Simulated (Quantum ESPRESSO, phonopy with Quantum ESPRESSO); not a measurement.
# Be2C (Fm-3m): a volume series of phonon spectra, part 6 of 10

Wanted: mode Grüneisen parameters of Be2C and a free-energy fit over volumes.

Measurements to reproduce:
- heat capacity C_P per formula unit 43.3 J/mol/K near room temperature (given in “High-Throughput Prediction of Finite-Temperature Properties using the Quasi-Harmonic Approximation”, 2016, arXiv:1603.06924)

Quantum ESPRESSO 7.5; DFT PBE+D3(BJ), scalar-relativistic, plane waves, GBRV ultrasoft pseudopotentials.

So far. Step 4 (Self-consistent run): On a basis chosen for the relaxed cell the pressure is -0.049 GPa, small enough for phonons. Step 6 (Born charges and dielectric tensor): The Born charges sum to zero within 0.020 e; the rest is removed before use. Acoustic frequencies in this log differ from zero by the error of the sum rule, which ph.x does not impose.

The database entry behind the starting cell differs from later determinations by our own check (0.1 to 0.3 % short, probably kX units), so it need not match the best structure at ambient conditions.

## (8) Forces on a displaced cell

One atom (for the harmonic constants) or a pair of atoms (for the cubic ones) is moved by a few hundredths of an ångström; the forces on all atoms give a column of force constants. The threshold is tight because the forces are small.

Input file disp-00001.in:

```
&CONTROL
  calculation = 'scf'
  prefix      = 'x'
  outdir      = './tmp'
  pseudo_dir  = './pseudo'
  tprnfor     = .true.
  disk_io     = 'none'
/
&SYSTEM
  ibrav           = 0
  nat             = 81
  ntyp            = 2
  ecutwfc         = 45.0
  ecutrho         = 270.0
  occupations     = 'fixed'
  nbnd            = 164
  vdw_corr        = 'grimme-d3'
  dftd3_version   = 4
  dftd3_threebody = .false.
/
&ELECTRONS
  conv_thr         = 1.0d-11
  mixing_beta      = 0.7
  electron_maxstep = 100
/
ATOMIC_SPECIES
 Be      9.0122  Be.upf
 C      12.0110  C.upf
CELL_PARAMETERS angstrom
     0.000000000    6.416691531    6.416691531
     6.416691531    0.000000000    6.416691531
     6.416691531    6.416691531    0.000000000
ATOMIC_POSITIONS crystal
 Be     0.085537294   0.083333333   0.083333333
 Be     0.416666667   0.083333333   0.083333333
 Be     0.750000000   0.083333333   0.083333333
 Be     0.083333333   0.416666667   0.083333333
 Be     0.416666667   0.416666667   0.083333333
 Be     0.750000000   0.416666667   0.083333333
 Be     0.083333333   0.750000000   0.083333333
 Be     0.416666667   0.750000000   0.083333333
 Be     0.750000000   0.750000000   0.083333333
 Be     0.083333333   0.083333333   0.416666667
 Be     0.416666667   0.083333333   0.416666667
 Be     0.750000000   0.083333333   0.416666667
 Be     0.083333333   0.416666667   0.416666667
 Be     0.416666667   0.416666667   0.416666667
 Be     0.750000000   0.416666667   0.416666667
 Be     0.083333333   0.750000000   0.416666667
 Be     0.416666667   0.750000000   0.416666667
 Be     0.750000000   0.750000000   0.416666667
 Be     0.083333333   0.083333333   0.750000000
 Be     0.416666667   0.083333333   0.750000000
 Be     0.750000000   0.083333333   0.750000000
 Be     0.083333333   0.416666667   0.750000000
 Be     0.416666667   0.416666667   0.750000000
 Be     0.750000000   0.416666667   0.750000000
 Be     0.083333333   0.750000000   0.750000000
 Be     0.416666667   0.750000000   0.750000000
 Be     0.750000000   0.750000000   0.750000000
 Be     0.250000000   0.250000000   0.250000000
 Be     0.583333333   0.250000000   0.250000000
 Be     0.916666667   0.250000000   0.250000000
 Be     0.250000000   0.583333333   0.250000000
 Be     0.583333333   0.583333333   0.250000000
 Be     0.916666667   0.583333333   0.250000000
 Be     0.250000000   0.916666667   0.250000000
 Be     0.583333333   0.916666667   0.250000000
 Be     0.916666667   0.916666667   0.250000000
 Be     0.250000000   0.250000000   0.583333333
 Be     0.583333333   0.250000000   0.583333333
 Be     0.916666667   0.250000000   0.583333333
 Be     0.250000000   0.583333333   0.583333333
 Be     0.583333333   0.583333333   0.583333333
 Be     0.916666667   0.583333333   0.583333333
 Be     0.250000000   0.916666667   0.583333333
 Be     0.583333333   0.916666667   0.583333333
 Be     0.916666667   0.916666667   0.583333333
 Be     0.250000000   0.250000000   0.916666667
 Be     0.583333333   0.250000000   0.916666667
 Be     0.916666667   0.250000000   0.916666667
 Be     0.250000000   0.583333333   0.916666667
 Be     0.583333333   0.583333333   0.916666667
 Be     0.916666667   0.583333333   0.916666667
 Be     0.250000000   0.916666667   0.916666667
 Be     0.583333333   0.916666667   0.916666667
 Be     0.916666667   0.916666667   0.916666667
 C      0.000000000   0.000000000   0.000000000
 C      0.333333333   0.000000000   0.000000000
 C      0.666666667   0.000000000   0.000000000
 C      0.000000000   0.333333333   0.000000000
 C      0.333333333   0.333333333   0.000000000
 C      0.666666667   0.333333333   0.000000000
 C      0.000000000   0.666666667   0.000000000
 C      0.333333333   0.666666667   0.000000000
 C      0.666666667   0.666666667   0.000000000
 C      0.000000000   0.000000000   0.333333333
 C      0.333333333   0.000000000   0.333333333
 C      0.666666667   0.000000000   0.333333333
 C      0.000000000   0.333333333   0.333333333
 C      0.333333333   0.333333333   0.333333333
 C      0.666666667   0.333333333   0.333333333
 C      0.000000000   0.666666667   0.333333333
 C      0.333333333   0.666666667   0.333333333
 C      0.666666667   0.666666667   0.333333333
 C      0.000000000   0.000000000   0.666666667
 C      0.333333333   0.000000000   0.666666667
 C      0.666666667   0.000000000   0.666666667
 C      0.000000000   0.333333333   0.666666667
 C      0.333333333   0.333333333   0.666666667
 C      0.666666667   0.333333333   0.666666667
 C      0.000000000   0.666666667   0.666666667
 C      0.333333333   0.666666667   0.666666667
 C      0.666666667   0.666666667   0.666666667
K_POINTS automatic
 3 3 3 0 0 0
```

The run is started by

```sh
$ OMP_NUM_THREADS=1 mpirun -n 2 pw.x -nk 2 -in disp-00001.in > disp-00001.out
```

What it wrote:

```text
[banner, memory and clock lines left out]
Program PWSCF v.7.5

     Message from routine setup:
     using ibrav=0 with symmetry is DISCOURAGED, use correct ibrav instead

     G-vector sticks info

     bravais-lattice index     =            0
     lattice parameter (alat)  =      17.1485  a.u.
     unit-cell volume          =    3565.8255 (a.u.)^3
     number of atoms/cell      =           81
     number of atomic types    =            2
     number of electrons       =       324.00
[...]
atom    1 type  1   force =     0.00022300   -0.00771608   -0.00771608
     atom    2 type  1   force =     0.00013272    0.00052566    0.00052566
     atom    3 type  1   force =    -0.00013394    0.00051974    0.00051974
[...]
atom   80 type  2   force =    -0.00005741    0.00000103    0.00000103
     atom   81 type  2   force =     0.00005694    0.00000050    0.00000050

     Total force =     0.012351     Total SCF correction =     0.000002
     Message from routine punch:
     Nothing written, as per user request (disk_io='none')
[key lines of the parts left out:]
!    total energy              =   -1838.83127446 Ry
convergence has been achieved in  18 iterations
```

Wall time 24 min (2 MPI ranks of Arm Neoverse V2, shared host); 48 min of CPU time.

## (9) Lattice dynamics at this volume, V/V0 1

This step: DFT PBE+D3(BJ), scalar-relativistic, plane waves, GBRV ultrasoft pseudopotentials (phonopy with Quantum ESPRESSO 4.10.0 / 7.5).

The job ended after 24 min (4 threads; 88 min of CPU time).

This step gave:

| Quantity | Value |
| --- | --- |
| point group | m-3m |
| highest frequency | 990.5 cm⁻¹ |
| Debye temperature from the second moment | 1235 K |
| lowest frequency on the path | 0.1 cm⁻¹ |
| zero-point energy | 0.3588 eV/cell |

Phonopy, LO-TO term from ph.x's tensors. Phonon branches along the path, in cm⁻¹:

```
    point  branch 1  branch 2  branch 3  branch 4  branch 5  branch 6  branch 7  branch 8  branch 9
        Γ         0         0         0       681       681       729       729       729       968
  halfway       301       301       547       608       649       649       762       762       982
        X       428       428       436       658       658       745       745       831       981
  halfway       422       439       464       645       680       744       747       820       963
        U       428       469       515       607       729       739       750       790       918
jump to K       428       469       515       607       729       739       750       790       918
  halfway       326       371       532       627       639       723       742       747       928
        Γ         0         0         0       681       681       729       729       729       968
  halfway       295       295       456       667       667       714       714       730       944
        L       441       441       637       637       642       698       698       826       830
  halfway       453       470       552       625       671       698       786       807       853
        W       396       478       595       595       658       758       758       851       869
  halfway       405       464       483       659       666       726       777       810       945
        X       428       428       436       658       658       745       745       831       981
```

The phonon branches as a text plot (rows in cm⁻¹):

```
    970 |****************          *********                  ***
    929 |                **     ***         ***              *
    887 |                  *****               **       *****
    846 |            **                          ***********   **
    805 |          **  ****                       ******    ***
    764 |  **************************           *    *  **** ****
    722 |**       *      ***********************  **** **   *****
    681 |****         ***   **   ************   *********    ***
    640 |  **************     *******        *********** ********
    598 |     **         ** ****               *  ***   ***
    557 |     ****         ***               **      ****  **
    516 |                *****  *
    475 |         *    ****                 *       ***********
    433 |    *     ************* **             ***** ***      **
    392 |         *           **               *         ******
    351 |       **              *          * **
    310 |  ** **                *  **       *
    268 |                        **
    227 |    *                           ***
    186 |                          **
    145 | ***                        *   **
    103 | *                          *  *
     62 |                               *
     21 |*                            **
         Γ           X  U|K            Γ         L        W     X
```

Harmonic. Thermo, by row:

```
T (K)  F_vib (meV/atom)  S (J/mol-atom/K)  C_V (J/mol-atom/K)
    0             119.6                 0                   0
   50             119.6              0.02                0.07
  100             119.5             0.244                0.89
  150             119.3             0.991               3.172
  200             118.4             2.324               6.308
  250             116.8             4.075               9.456
  300             114.2             6.049               12.19
  350             110.5             8.103               14.43
  400             105.8             10.15               16.21
  450             99.98             12.14               17.63
  500             93.19             14.06               18.75
  550             85.42             15.89               19.65
  600             76.73             17.64               20.38
  650             67.16             19.29               20.97
  700             56.75             20.86               21.46
  750             45.55             22.36               21.87
  800             33.59             23.78               22.21
  850             20.91             25.14                22.5
  900              7.55             26.43               22.75
  950             -6.47             27.67               22.96
 1000            -21.12             28.85               23.14
```

The modes has structure finer than the step of the table below, so its rows give means over 50 cm⁻¹, whole bins alone (the curve runs from -10 to 1030 cm⁻¹). Peaks (cm⁻¹: height): Be 421.7: 0.0164, 474.0: 0.0143, 552.5: 0.00944, 650.6: 0.0171, 748.7: 0.0244, 879.5: 0.0067; C 447.9: 0.00341, 657.2: 0.0168, 729.1: 0.0138, 958.0: 0.00331.

Phonopy on the run's constants, 21x21x21 mesh, Gaussian sigma 7.4 cm⁻¹. Modes against wavenumber; means over each step; values in 1/cm⁻¹/cell:

```
wavenumber (cm⁻¹)       Be        C
               50   3.3e-5   2.4e-5
              100   1.4e-4   8.7e-5
              150   3.0e-4   1.9e-4
              200   5.7e-4   3.5e-4
              250  0.00102   6.0e-4
              300  0.00169   9.1e-4
              350  0.00307  0.00136
              400   0.0102  0.00217
              450   0.0124  0.00284
              500  0.00805  0.00135
              550  0.00812  0.00169
              600  0.00884  0.00289
              650   0.0139   0.0118
              700   0.0112  0.00991
              750   0.0198   0.0111
              800  0.00616  0.00623
              850  0.00326  0.00102
              900  0.00558  0.00227
              950  0.00485  0.00284
             1000   7.7e-4   3.2e-4
```

No LO-TO term. The modes at Γ (shares of kinetic energy by element, %):

```
mode  frequency (cm⁻¹)  symmetry  Be %  C %
   1               0.0       T1u    60   40
   2               0.0       T1u    60   40
   3               0.0       T1u    60   40
   4             680.9       T1u    40   60
   5             680.9       T1u    40   60
   6             680.9       T1u    40   60
   7             728.8       T2g   100    0
   8             728.8       T2g   100    0
   9             728.8       T2g   100    0
```

Displacements in mode 5 (680.9 cm⁻¹), the largest set to 1:
```
Be1 -0.03 -0.67  0.33
Be2 -0.03 -0.67  0.33
C3   0.04  1.00 -0.49
```

Displacements in mode 7 (728.8 cm⁻¹), the largest set to 1:
```
Be1  0.05  1.00 -0.01
Be2 -0.05 -1.00  0.01
C3   0.00  0.00  0.00
```

No mode is imaginary beyond numerical noise along the path.

The time given is that of the 2 pw.x runs on displaced cells behind this step.

The supercell is 7.4 Å across at its narrowest and was not tested against a larger one: only its own wavevectors are exact, and acoustic branches between them, with the entropy at low temperature, can be off.

## (10) Self-consistent run, V/V0 1.015

A tight ground state at this cell gives the energy of this member; its pressure is the stress at this cutoff, which can carry an offset from the finite basis.

This step: DFT PBE+D3(BJ), scalar-relativistic, plane waves, GBRV ultrasoft pseudopotentials (Quantum ESPRESSO 7.5).

System of this step: Be2C. It takes space group Fm-3m (No. 225, cubic). The conventional cell has a = 4.299 Å, b = 4.299 Å, c = 4.299 Å, α = 90.00°, β = 90.00°, γ = 90.00°. Nearest to Be lie 4 C at 1.86 Å. Nearest to C lie 8 Be at 1.86 Å. Farther neighbours are not listed.

Input file scf.in:

```
&CONTROL
  calculation = 'scf'
  prefix      = 'x'
  outdir      = './tmp'
  pseudo_dir  = './pseudo'
  tprnfor     = .true.
  tstress     = .true.
/
&SYSTEM
  ibrav           = 0
  nat             = 3
  ntyp            = 2
  ecutwfc         = 45.0
  ecutrho         = 270.0
  occupations     = 'fixed'
  nbnd            = 8
  vdw_corr        = 'grimme-d3'
  dftd3_version   = 4
  dftd3_threebody = .false.
/
&ELECTRONS
  conv_thr         = 1.0d-12
  mixing_beta      = 0.7
  electron_maxstep = 100
/
ATOMIC_SPECIES
 Be      9.0122  Be.upf
 C      12.0110  C.upf
CELL_PARAMETERS angstrom
     0.000000000    2.149538632    2.149538632
     2.149538632    0.000000000    2.149538632
     2.149538632    2.149538632    0.000000000
ATOMIC_POSITIONS crystal
 Be     0.250000000   0.250000000   0.250000000
 Be     0.750000000   0.750000000   0.750000000
 C      0.000000000   0.000000000   0.000000000
K_POINTS automatic
 12 12 12 0 0 0
```

The run is started by

```sh
$ OMP_NUM_THREADS=1 mpirun -n 4 pw.x -nk 4 -in scf.in > scf.out
```

What it wrote:

```text
[banner, memory and clock lines left out]
Program PWSCF v.7.5

     Message from routine setup:
     using ibrav=0 with symmetry is DISCOURAGED, use correct ibrav instead

     G-vector sticks info

     bravais-lattice index     =            0
     lattice parameter (alat)  =       5.7446  a.u.
     unit-cell volume          =     134.0486 (a.u.)^3
     number of atoms/cell      =            3
     number of atomic types    =            2
     number of electrons       =        12.00
[...]
atom    3 type  2   force =     0.00000000    0.00000000   -0.00000000

     Total force =     0.000000     Total SCF correction =     0.000000

     Computing stress (Cartesian axis) and pressure

          total   stress  (Ry/bohr**3)                   (kbar)     P=      -31.49
  -0.00021408  -0.00000000  -0.00000000          -31.49       -0.00       -0.00
  -0.00000000  -0.00021408  -0.00000000           -0.00      -31.49       -0.00
   0.00000000  -0.00000000  -0.00021408            0.00       -0.00      -31.49

     XML data file, charge density, pseudopotentials, collected wavefunctions
[key lines of the parts left out:]
!    total energy              =     -68.10468138 Ry
convergence has been achieved in  19 iterations
```

The job ended after 3.3 s (4 MPI ranks).

At this level the gap is 1.18 eV on the k-mesh of the self-consistent run, which can miss the band edges.

## (11) Ph1.015 field d3hess

Input file d3hess.in:

```
&INPUT
  prefix = 'x'
  outdir = './tmp'
  step   = 0.001
/
```

The run is started by

```sh
$ d3hess.x -in d3hess.in > d3hess.out
```

What it wrote:

```text
[banner, memory and clock lines left out]
Program d3hess v.7.5

     ./tmp/x.save/

     IMPORTANT: XC functional enforced from input :
     Exchange-correlation= PBE
                           (   1   4   3   4   0   0   0)
     Any further DFT definition will be discarded
     Please, verify this is what you really want

     G-vector sticks info

     Differentiation step:           0.001000000000
     DFT-D3 version:    4
     DFT-D3 threebody: F
     Using a general (and memory consuming) algorithm for any q

 |G(force)| =   2.2811576392993946E-002  supercell gradient
[...]
|H(unit cell)| =   1.3345400783427279E-007
     Displacement step:    3   3  -1

 |G(force)| =   2.0944505168485547E-002  supercell gradient
 |G(force)| =   7.3224316416438113E-008  supercell gradient for atoms in the unit cell
 |G(force)| =   7.3224316416438113E-008  unit cell gradient
     Displacement step:    3   3   1

 |G(force)| =   2.0944887812862439E-002  supercell gradient
 |G(force)| =   7.6956827016408550E-008  supercell gradient for atoms in the unit cell
 |G(force)| =   7.6956827016408550E-008  unit cell gradient
 |H(unit cell)| =   1.3345400783882948E-007

     Writing Hessian on file: ./tmp/x.hess

Note: The following floating-point exceptions are signalling: IEEE_UNDERFLOW_FLAG
```

Wall time 4 s (1 thread).

## (12) Zone-centre response

In a polar crystal the Born charges and ε∞ give the long-range dipole term that a finite supercell misses. They are those of this k-mesh and were not tested on a denser one; where the gap is small they converge slowly, and the LO modes with them.

Input file ph.in:

```
phonons
&INPUTPH
  prefix = 'x'
  outdir = './tmp'
  fildyn = 'x.dyn'
  tr2_ph = 1.0d-18
  epsil  = .true.
/
0.000000000 0.000000000 0.000000000
```

scf.in is that of step 10.

The run is started by

```sh
$ OMP_NUM_THREADS=1 mpirun -n 4 ph.x -nk 4 -in ph.in > ph.out
```

What it wrote:

```text
[banner, memory and clock lines left out]
Program PHONON v.7.5

     ./tmp/x.save/

     IMPORTANT: XC functional enforced from input :
     Exchange-correlation= PBE
                           (   1   4   3   4   0   0   0)
     Any further DFT definition will be discarded
     Please, verify this is what you really want

     G-vector sticks info

     Reading collected, re-writing distributed wavefunctions in ./tmp/

     Number and degeneracy of irreps per q-point
       N         xq(1)         xq(2)         xq(3)   N irreps
[...]
freq (    1) =      -1.161291 [THz] =     -38.736485 [cm-1]
     freq (    2) =      -1.161291 [THz] =     -38.736485 [cm-1]
     freq (    3) =      -1.161291 [THz] =     -38.736485 [cm-1]
[...]
freq (    8) =      21.409190 [THz] =     714.133707 [cm-1]
     freq (    9) =      21.409190 [THz] =     714.133707 [cm-1]
 **************************************************************************

     Mode symmetry, O_h (m-3m)  point group:

     freq (   1-   3) =        -38.7  [cm-1]   --> T_1u G_15  G_4- I
     freq (   4-   6) =        662.4  [cm-1]   --> T_1u G_15  G_4- I
     freq (   7-   9) =        714.1  [cm-1]   --> T_2g G_25' G_5+ R
```

Run time: 44 s. Hardware: 4 MPI ranks; 2.9 min of CPU time.

The Born charges sum to zero within 0.019 e; the rest is removed before use. Acoustic frequencies in this log differ from zero by the error of the sum rule, which ph.x does not impose.

(Part 6 of 10 ends here.)

[Logs are printed without paths, hosts, clocks, repeated set-up lines and the standing remarks that a program may print on its own settings, such as how far it seeks lower states.]

[Hosts, paths, dates, database ids (printed as entryN), source tags and the programs' standing remarks are cut or masked in the printed files.]

[A step with changed settings may run another functional than the one named; its input shows which.]

[Of the runs on displaced cells, only some may be shown.]
